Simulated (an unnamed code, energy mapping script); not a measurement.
# Spin model of NaVS2 from collinear orders, part 2 of 3

How strongly do the moments of NaVS2 couple under PBE+U (3.84 eV)? The plan is to run several orders and fit a Heisenberg model.

PBE with U = 3.84 eV on V d, ortho-atomic projectors, k-point spacing 0.55 1/Å, high accuracy preset; plane waves, U on orthogonalised atomic orbitals unless named otherwise, collinear spin, no spin–orbit coupling.

So far. Step 4 (Run 2 (compensated +−; cell A, 8 atoms)): The run ends antiferromagnetic, 12.15 meV a magnetic atom above the parallel order of its cell. Step 5 (Run 3 (parallel; cell B, 12 atoms)): The run ends ferromagnetic. For each magnetic atom its energy differs from the parallel run of the first cell by -13.66 meV, an error that one common reference would have brought in.

### 6. Run 4 (uncompensated ++−; cell B, 12 atoms)

This order reverses 4 of the 6 neighbours at 3.60 Å, 0 of the 6 neighbours at 6.23 Å and 2.67 of the 6 neighbours at 6.79 Å, counted for an average magnetic atom.

input.yaml

```yaml
crystal:
  lattice:
    - [-5.39790303, -3.116480768, 0.0]
    - [-5.39790303, 3.116480768, 0.0]
    - [-1.79930101, -1.038826923, -6.461054698]
  atoms:
    - { symbol: Na, position: [0.166666667, 0.666666667, 0.5] }
    - { symbol: Na, position: [0.833333333, 0.333333333, 0.5] }
    - { symbol: Na, position: [0.5, 0.0, 0.5] }
    - { symbol: V, position: [0.666666667, 0.666666667, 0.0], spin: 2.0 }
    - { symbol: V, position: [0.333333333, 0.333333333, 0.0], spin: 2.0 }
    - { symbol: V, position: [0.0, 0.0, 0.0], spin: -2.0 }
    - { symbol: S, position: [0.931045537, 0.666666667, 0.20686339] }
    - { symbol: S, position: [0.597712203, 0.333333333, 0.20686339] }
    - { symbol: S, position: [0.26437887, 0.0, 0.20686339] }
    - { symbol: S, position: [0.402287797, 0.666666667, 0.79313661] }
    - { symbol: S, position: [0.068954463, 0.333333333, 0.79313661] }
    - { symbol: S, position: [0.73562113, 0.0, 0.79313661] }
magnetization:
  spin_polarized: true
kpoints:
  mp_grid: { grid: [3, 3, 2] }
hamiltonian:
  xc: pbe
  hubbard:
    sites:
      - { species: V, l: d, u_eff: 3.84 }
      - { site: 3, l: d, u_eff: 3.84, starting_ns: [{ spin: up, occupation_matrix: v2_major }, { spin: down, occupation_matrix: v2_minor }] }
      - { site: 4, l: d, u_eff: 3.84, starting_ns: [{ spin: up, occupation_matrix: v2_major }, { spin: down, occupation_matrix: v2_minor }] }
      - { site: 5, l: d, u_eff: 3.84, starting_ns: [{ spin: up, occupation_matrix: v2_minor }, { spin: down, occupation_matrix: v2_major }] }
    projectors: ortho-atomic
    occupation_matrices:
      v2_major:
        matrix:
          - [0.939, -0.137, 0.079, 0.054, -0.094]
          - [-0.137, 0.367, 0.091, 0.154, -0.013]
          - [0.079, 0.091, 0.471, 0.165, 0.154]
          - [0.054, 0.154, 0.165, 0.685, 0.283]
          - [-0.094, -0.013, 0.154, 0.283, 0.358]
      v2_minor:
        matrix:
          - [0.048, 0.0, 0.0, -0.002, 0.004]
          - [0.0, 0.178, -0.002, -0.004, -0.089]
          - [0.0, -0.002, 0.176, -0.094, -0.004]
          - [-0.002, -0.004, -0.094, 0.127, -0.002]
          - [0.004, -0.089, -0.004, -0.002, 0.13]
scf:
  occupations: { method: fermi_dirac, width: 0.05 }
output:
  eigenvalues: true
accuracy: high
```

Started as:

```sh
$ dft run input.yaml --threads 4 --pin off --max-ram 8192MiB --backend cpu --events-out ev --progress --plain --runs-dir out
```

Numbers of over 12 decimals in the logs are rounded to 6 here.

The program printed:

```text
[...]
Crystal: 12 atoms, lattice volume = 217.382 Å³
Basis set: ecut = 420 eV, 4275 PW (Γ)
Bands: 66, of which v1, the nominal top of the filled ones, is band 51 counted from 1 (50 counted from 0)
Symmetry: 2 space group operations
k-points: 10 of 18
[...]
Starting moments: Σ|m| = 6 μB on 3 of 12 sites
[...]
k-point 0 ↑: bands = [... 47 lower, 5.9881, 6.1444, 6.5978, 7.0741, 7.0839, 8.5374, 9.0958, 9.5772, ... 11 higher]
  k-point 1 ↑: bands = [... 47 lower, 5.9142, 6.0166, 6.1530, 6.9937, 7.0034, 8.5544, 9.1028, 9.6142, ... 11 higher]
  k-point 2 ↑: bands = [... 47 lower, 5.8494, 5.9667, 6.1579, 6.6216, 6.6979, 8.8142, 8.9865, 9.3096, ... 11 higher]
  k-point 9 ↓: bands = [... 47 lower, 5.9278, 6.2466, 6.3575, 8.6735, 9.5474, 9.6694, 9.7552, 10.0821, ... 11 higher]
Occupation matrices written to <dir>
[key lines of the parts left out:]
SCF converged after 32 iterations
Magnetization: 2.0000 μB (52.0000 up, 50.0000 down)
Free energy (F): -18613.771325 eV
Fermi energy:    7.821624 eV
```

It took 28 s on 4 threads of Arm Neoverse N1, shared host; peak memory 0.84 GiB.

The run ends ferrimagnetic, 11.45 meV a magnetic atom above the parallel order of its cell.

### 7. Run 5 (parallel; cell C, 8 atoms)

The parallel order again, as the reference for this cell.

input.yaml

```yaml
crystal:
  lattice:
    - [1.79930101, -3.116480768, 0.0]
    - [3.59860202, 0.0, 0.0]
    - [1.79930101, -1.038826922, 12.922109396]
  atoms:
    - { symbol: Na, position: [0.75, 0.75, 0.75] }
    - { symbol: Na, position: [0.25, 0.25, 0.25] }
    - { symbol: V, position: [0.0, 0.0, 0.0], spin: 2.0 }
    - { symbol: V, position: [0.5, 0.5, 0.5], spin: 2.0 }
    - { symbol: S, position: [0.867810565, 0.867810565, 0.396568305] }
    - { symbol: S, position: [0.367810565, 0.367810565, 0.896568305] }
    - { symbol: S, position: [0.632189435, 0.632189435, 0.103431695] }
    - { symbol: S, position: [0.132189435, 0.132189435, 0.603431695] }
magnetization:
  spin_polarized: true
kpoints:
  mp_grid: { grid: [4, 4, 4] }
hamiltonian:
  xc: pbe
  hubbard:
    sites:
      - { species: V, l: d, u_eff: 3.84 }
      - { site: 2, l: d, u_eff: 3.84, starting_ns: [{ spin: up, occupation_matrix: v2_major }, { spin: down, occupation_matrix: v2_minor }] }
      - { site: 3, l: d, u_eff: 3.84, starting_ns: [{ spin: up, occupation_matrix: v2_major }, { spin: down, occupation_matrix: v2_minor }] }
    projectors: ortho-atomic
    occupation_matrices:
      v2_major:
        matrix:
          - [0.939, -0.137, 0.079, 0.054, -0.094]
          - [-0.137, 0.367, 0.091, 0.154, -0.013]
          - [0.079, 0.091, 0.471, 0.165, 0.154]
          - [0.054, 0.154, 0.165, 0.685, 0.283]
          - [-0.094, -0.013, 0.154, 0.283, 0.358]
      v2_minor:
        matrix:
          - [0.048, 0.0, 0.0, -0.002, 0.004]
          - [0.0, 0.178, -0.002, -0.004, -0.089]
          - [0.0, -0.002, 0.176, -0.094, -0.004]
          - [-0.002, -0.004, -0.094, 0.127, -0.002]
          - [0.004, -0.089, -0.004, -0.002, 0.13]
scf:
  occupations: { method: fermi_dirac, width: 0.05 }
output:
  eigenvalues: true
accuracy: high
```

The program printed:

```text
[...]
Crystal: 8 atoms, lattice volume = 144.921 Å³
Basis set: ecut = 420 eV, 2803 PW (Γ)
Bands: 44, of which v1, the nominal top of the filled ones, is band 34 counted from 1 (33 counted from 0)
Symmetry: 4 space group operations
k-points: 36 of 64
[...]
Starting moments: Σ|m| = 4 μB on 2 of 8 sites
[...]
k-point 0 ↑: bands = [... 30 lower, 6.1286, 6.6225, 7.0160, 7.0436, 7.0965, 7.1244, 8.3141, 8.3366, ... 6 higher]
  k-point 1 ↑: bands = [... 30 lower, 6.1681, 6.5137, 7.0277, 7.0553, 7.0847, 7.1124, 8.3196, 8.3348, ... 6 higher]
  k-point 2 ↑: bands = [... 30 lower, 6.3046, 6.3046, 7.0562, 7.0562, 7.0837, 7.0837, 8.3289, 8.3289, ... 6 higher]
  k-point 35 ↓: bands = [... 30 lower, 5.5823, 5.5823, 9.4389, 9.4389, 10.7816, 10.7816, 10.8038, 10.8038, ... 6 higher]
Occupation matrices written to <dir>
[key lines of the parts left out:]
SCF converged after 13 iterations
Magnetization: 4.0000 μB (36.0000 up, 32.0000 down)
Free energy (F): -12409.156496 eV
Fermi energy:    7.725341 eV
```

Run time: 16 s. Hardware: 4 threads; peak memory 0.75 GiB.

The run ends ferromagnetic. For each magnetic atom its energy differs from the parallel run of the first cell by 9.98 meV, an error that one common reference would have brought in.

### 8. Run 6 (compensated +−; cell C, 8 atoms)

This order reverses 0 of the 6 neighbours at 3.60 Å, 0 of the 6 neighbours at 6.23 Å and 6 of the 6 neighbours at 6.79 Å, counted for an average magnetic atom.

input.yaml, as its differences from that of step 7:

```diff
@@ -9,3 +9,3 @@
     - { symbol: V, position: [0.0, 0.0, 0.0], spin: 2.0 }
-    - { symbol: V, position: [0.5, 0.5, 0.5], spin: 2.0 }
+    - { symbol: V, position: [0.5, 0.5, 0.5], spin: -2.0 }
     - { symbol: S, position: [0.867810565, 0.867810565, 0.396568305] }
@@ -24,3 +24,3 @@
       - { site: 2, l: d, u_eff: 3.84, starting_ns: [{ spin: up, occupation_matrix: v2_major }, { spin: down, occupation_matrix: v2_minor }] }
-      - { site: 3, l: d, u_eff: 3.84, starting_ns: [{ spin: up, occupation_matrix: v2_major }, { spin: down, occupation_matrix: v2_minor }] }
+      - { site: 3, l: d, u_eff: 3.84, starting_ns: [{ spin: up, occupation_matrix: v2_minor }, { spin: down, occupation_matrix: v2_major }] }
     projectors: ortho-atomic
```

The program printed:

```text
[...]
Crystal: 8 atoms, lattice volume = 144.921 Å³
Basis set: ecut = 420 eV, 2803 PW (Γ)
Bands: 44, of which v1, the nominal top of the filled ones, is band 34 counted from 1 (33 counted from 0)
Symmetry: 2 space group operations
k-points: 36 of 64
[...]
Starting moments: Σ|m| = 4 μB on 2 of 8 sites
[...]
k-point 0 ↑: bands = [... 30 lower, 6.9733, 6.9809, 7.0756, 7.0995, 8.3245, 9.5616, 10.0431, 10.4227, ... 6 higher]
  k-point 1 ↑: bands = [... 30 lower, 6.9819, 6.9880, 7.0670, 7.0922, 8.3268, 9.5621, 10.0439, 10.4227, ... 6 higher]
  k-point 2 ↑: bands = [... 30 lower, 6.9927, 6.9964, 7.0561, 7.0837, 8.3289, 9.5625, 10.0447, 10.4227, ... 6 higher]
  k-point 35 ↓: bands = [... 30 lower, 5.3002, 5.4898, 5.5604, 5.5809, 8.8179, 9.4383, 10.1256, 10.2791, ... 6 higher]
Occupation matrices written to <dir>
[key lines of the parts left out:]
SCF converged after 13 iterations
Magnetization: 0.0000 μB (34.0000 up, 34.0000 down)
Free energy (F): -12409.156411 eV
Fermi energy:    7.724724 eV
```

It took 8.6 s on 4 threads; peak memory 0.74 GiB.

The run ends antiferromagnetic, 0.04 meV a magnetic atom above the parallel order of its cell.

### 9. Parallel start in cell D (8 atoms)

The parallel order again, as the reference for this cell.

This run holds the same structure in another cell (b 3.599 → 6.233 Å, c 13.088 → 6.787 Å, α 82.1 → 98.8°, β 82.1 → 105.4°, γ 60.0 → 90.0°).

input.yaml

```yaml
crystal:
  lattice:
    - [-3.59860202, 0.0, 0.0]
    - [0.0, 6.232961536, 0.0]
    - [1.79930101, -1.038826923, -6.461054698]
  atoms:
    - { symbol: Na, position: [0.25, 0.75, 0.5] }
    - { symbol: Na, position: [0.75, 0.25, 0.5] }
    - { symbol: V, position: [0.0, 0.0, 0.0], spin: 2.0 }
    - { symbol: V, position: [0.5, 0.5, 0.0], spin: 2.0 }
    - { symbol: S, position: [0.603431695, 0.867810565, 0.20686339] }
    - { symbol: S, position: [0.103431695, 0.367810565, 0.20686339] }
    - { symbol: S, position: [0.896568305, 0.632189435, 0.79313661] }
    - { symbol: S, position: [0.396568305, 0.132189435, 0.79313661] }
magnetization:
  spin_polarized: true
kpoints:
  mp_grid: { grid: [4, 2, 4] }
hamiltonian:
  xc: pbe
  hubbard:
    sites:
      - { species: V, l: d, u_eff: 3.84 }
      - { site: 2, l: d, u_eff: 3.84, starting_ns: [{ spin: up, occupation_matrix: v2_major }, { spin: down, occupation_matrix: v2_minor }] }
      - { site: 3, l: d, u_eff: 3.84, starting_ns: [{ spin: up, occupation_matrix: v2_major }, { spin: down, occupation_matrix: v2_minor }] }
    projectors: ortho-atomic
    occupation_matrices:
      v2_major:
        matrix:
          - [0.939, -0.137, 0.079, 0.054, -0.094]
          - [-0.137, 0.367, 0.091, 0.154, -0.013]
          - [0.079, 0.091, 0.471, 0.165, 0.154]
          - [0.054, 0.154, 0.165, 0.685, 0.283]
          - [-0.094, -0.013, 0.154, 0.283, 0.358]
      v2_minor:
        matrix:
          - [0.048, 0.0, 0.0, -0.002, 0.004]
          - [0.0, 0.178, -0.002, -0.004, -0.089]
          - [0.0, -0.002, 0.176, -0.094, -0.004]
          - [-0.002, -0.004, -0.094, 0.127, -0.002]
          - [0.004, -0.089, -0.004, -0.002, 0.13]
scf:
  occupations: { method: fermi_dirac, width: 0.05 }
output:
  eigenvalues: true
accuracy: high
```

The program printed:

```text
[...]
Crystal: 8 atoms, lattice volume = 144.921 Å³
Basis set: ecut = 420 eV, 2815 PW (Γ)
Bands: 44, of which v1, the nominal top of the filled ones, is band 34 counted from 1 (33 counted from 0)
Symmetry: 4 space group operations
k-points: 20 of 32
[...]
Starting moments: Σ|m| = 4 μB on 2 of 8 sites
[...]
k-point 0 ↑: bands = [... 30 lower, 5.7371, 5.8122, 5.9803, 6.6184, 7.0897, 7.1222, 8.3168, 8.8179, ... 6 higher]
  k-point 1 ↑: bands = [... 30 lower, 5.7370, 5.8187, 6.0088, 6.3310, 7.0494, 7.0815, 8.3260, 8.8091, ... 6 higher]
  k-point 2 ↑: bands = [... 30 lower, 5.7114, 5.8286, 6.0375, 6.1785, 7.0092, 7.0414, 8.3310, 8.7981, ... 6 higher]
  k-point 19 ↓: bands = [... 30 lower, 5.5399, 5.5974, 9.4611, 9.5145, 10.6077, 10.7532, 10.8398, 11.1785, ... 6 higher]
Occupation matrices written to <dir>
[key lines of the parts left out:]
SCF converged after 29 iterations
Magnetization: 4.0000 μB (36.0000 up, 32.0000 down)
Free energy (F): -12409.183012 eV
Fermi energy:    7.722480 eV
```

The job ended after 19 s (4 threads; peak memory 0.62 GiB).

The run ends ferromagnetic. For each magnetic atom its energy differs from the parallel run of the first cell by -3.28 meV, an error that one common reference would have brought in.

### 10. Run 8 (compensated +−; cell D, 8 atoms)

This order reverses 4 of the 6 neighbours at 3.60 Å, 4 of the 6 neighbours at 6.23 Å and 2 of the 6 neighbours at 6.79 Å, counted for an average magnetic atom.

input.yaml, as its differences from that of step 9:

```diff
@@ -9,3 +9,3 @@
     - { symbol: V, position: [0.0, 0.0, 0.0], spin: 2.0 }
-    - { symbol: V, position: [0.5, 0.5, 0.0], spin: 2.0 }
+    - { symbol: V, position: [0.5, 0.5, 0.0], spin: -2.0 }
     - { symbol: S, position: [0.603431695, 0.867810565, 0.20686339] }
@@ -24,3 +24,3 @@
       - { site: 2, l: d, u_eff: 3.84, starting_ns: [{ spin: up, occupation_matrix: v2_major }, { spin: down, occupation_matrix: v2_minor }] }
-      - { site: 3, l: d, u_eff: 3.84, starting_ns: [{ spin: up, occupation_matrix: v2_major }, { spin: down, occupation_matrix: v2_minor }] }
+      - { site: 3, l: d, u_eff: 3.84, starting_ns: [{ spin: up, occupation_matrix: v2_minor }, { spin: down, occupation_matrix: v2_major }] }
     projectors: ortho-atomic
```

The program printed:

```text
[...]
Crystal: 8 atoms, lattice volume = 144.921 Å³
Basis set: ecut = 420 eV, 2815 PW (Γ)
Bands: 44, of which v1, the nominal top of the filled ones, is band 34 counted from 1 (33 counted from 0)
Symmetry: 2 space group operations
k-points: 20 of 32
[...]
Starting moments: Σ|m| = 4 μB on 2 of 8 sites
[...]
k-point 0 ↑: bands = [... 30 lower, 5.9661, 6.5893, 7.0600, 7.0775, 8.5959, 9.5698, 9.8435, 10.1509, ... 6 higher]
  k-point 1 ↑: bands = [... 30 lower, 5.9317, 6.2237, 7.0199, 7.0371, 8.5964, 9.5734, 9.9224, 10.1546, ... 6 higher]
  k-point 2 ↑: bands = [... 30 lower, 5.8839, 6.1645, 6.9798, 6.9969, 8.5911, 9.5653, 10.0014, 10.1602, ... 6 higher]
  k-point 19 ↓: bands = [... 30 lower, 5.5369, 5.5523, 5.5994, 6.0269, 8.6094, 9.6985, 9.9011, 10.2853, ... 6 higher]
Occupation matrices written to <dir>
[key lines of the parts left out:]
SCF converged after 29 iterations
Magnetization: 0.0000 μB (34.0000 up, 34.0000 down)
Free energy (F): -12409.159689 eV
Fermi energy:    7.821177 eV
```

It took 11 s on 4 threads; peak memory 0.62 GiB; 43 s of CPU time.

The run ends antiferromagnetic, 11.66 meV a magnetic atom above the parallel order of its cell.

(Part 2 of 3 ends here.)

[Logs and program files are shortened in this print: banners, set-up blocks, solver, clock and traceback lines can be left out without a mark of their own.]

[Logs are printed without paths, hosts, clocks, repeated set-up lines and the standing remarks that a program may print on its own settings, such as how far it seeks lower states.]

[Hosts, paths, dates, database ids (printed as entryN), source tags and the programs' standing remarks are cut or masked in the printed files.]

[Where a cell is said to come from a database of computed structures, the database is the Materials Project.]
